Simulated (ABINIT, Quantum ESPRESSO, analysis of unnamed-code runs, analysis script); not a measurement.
Records of electronic-structure calculations.

**AlH3 (R-3c):H_i, transition levels from a 64-atom cell (Quantum ESPRESSO)**

The cell holds 65 atoms: 16 Al and 49 H. Its edges and angles: a = 9.315 Å, b = 9.315 Å, c = 9.315 Å, α = 55.6°, β = 55.6°, γ = 55.6°. It derives from AlH3 (space group R-3c). Nearest the centre at fractional (0.460, 0.107, 0.255): H65 at 1.04 Å, H5 at 1.47 Å, H4 at 1.49 Å, H7 at 1.61 Å, H54 at 1.66 Å, Al1 at 1.67 Å, Al42 at 2.30 Å, H40 at 2.40 Å. The cell carries charge +1.

* method: Quantum ESPRESSO plane-wave DFT, PBEsol, GBRV 1.5 PBEsol potentials; relaxation of all atoms of a defect supercell at fixed charge in a uniform background (and 4 further levels or steps)
* program: Quantum ESPRESSO 7.5 and analysis script
* settings of one run: k points one point (1/4, 1/4, 1/4), cutoff 544.228 eV, 52 bands, potential files Al: al_pbesol_v1.uspp.F.UPF, H: h_pbesol_v1.4.uspp.F.UPF, valence Al: 3.0, H: 1.0 e, potential kinds Al: us, H: us, pp set GBRV 1.5 PBEsol, ecut scale 0.9, cell from relaxed with Quantum ESPRESSO at this level in an earlier run
* cost: 6 runs, 69 min in all on 2 MPI ranks of Arm Neoverse V2, shared host (the runs of this entry)
* notes: The cell carries charge +1 in a uniform background. The program’s warnings: negative rho. Of the steps between neighbouring charges, (+1/0) (3.17 eV) lies outside the gap. Where such a step puts a carrier into a host band, it costs more at these k-points than at the band edge (no band-filling term is applied), and its value means little; where the carrier stays bound, the too small gap or a large relaxation puts the step outside. Runs at charge −1 gave no result, so steps to that charge are missing. Keep in mind: periodic copies of the defect are only 8.7 Å apart; PBEsol makes the gap too small and tends to spread out bound carriers; force components of up to 0.17 eV/Å remain in a run at the final settings.
* gap of the host: 2.31 eV
* formation energy at charge plus 1, Fermi level at the valence top, the exchanged atoms from their elements: -1.06 eV

With Quantum ESPRESSO, H_i has no stable level inside the gap between charges 0 and +1 (the lowest state changes at (+1/0) 3.17 eV), in a gap of 2.31 eV. The largest correction, 0.203 eV at charge +1, is 0.206 eV from the point charge and -0.003 eV from the shift.

[Hosts, paths, dates, database ids (printed as entryN), source tags and the programs' standing remarks are cut or masked in the printed files.]
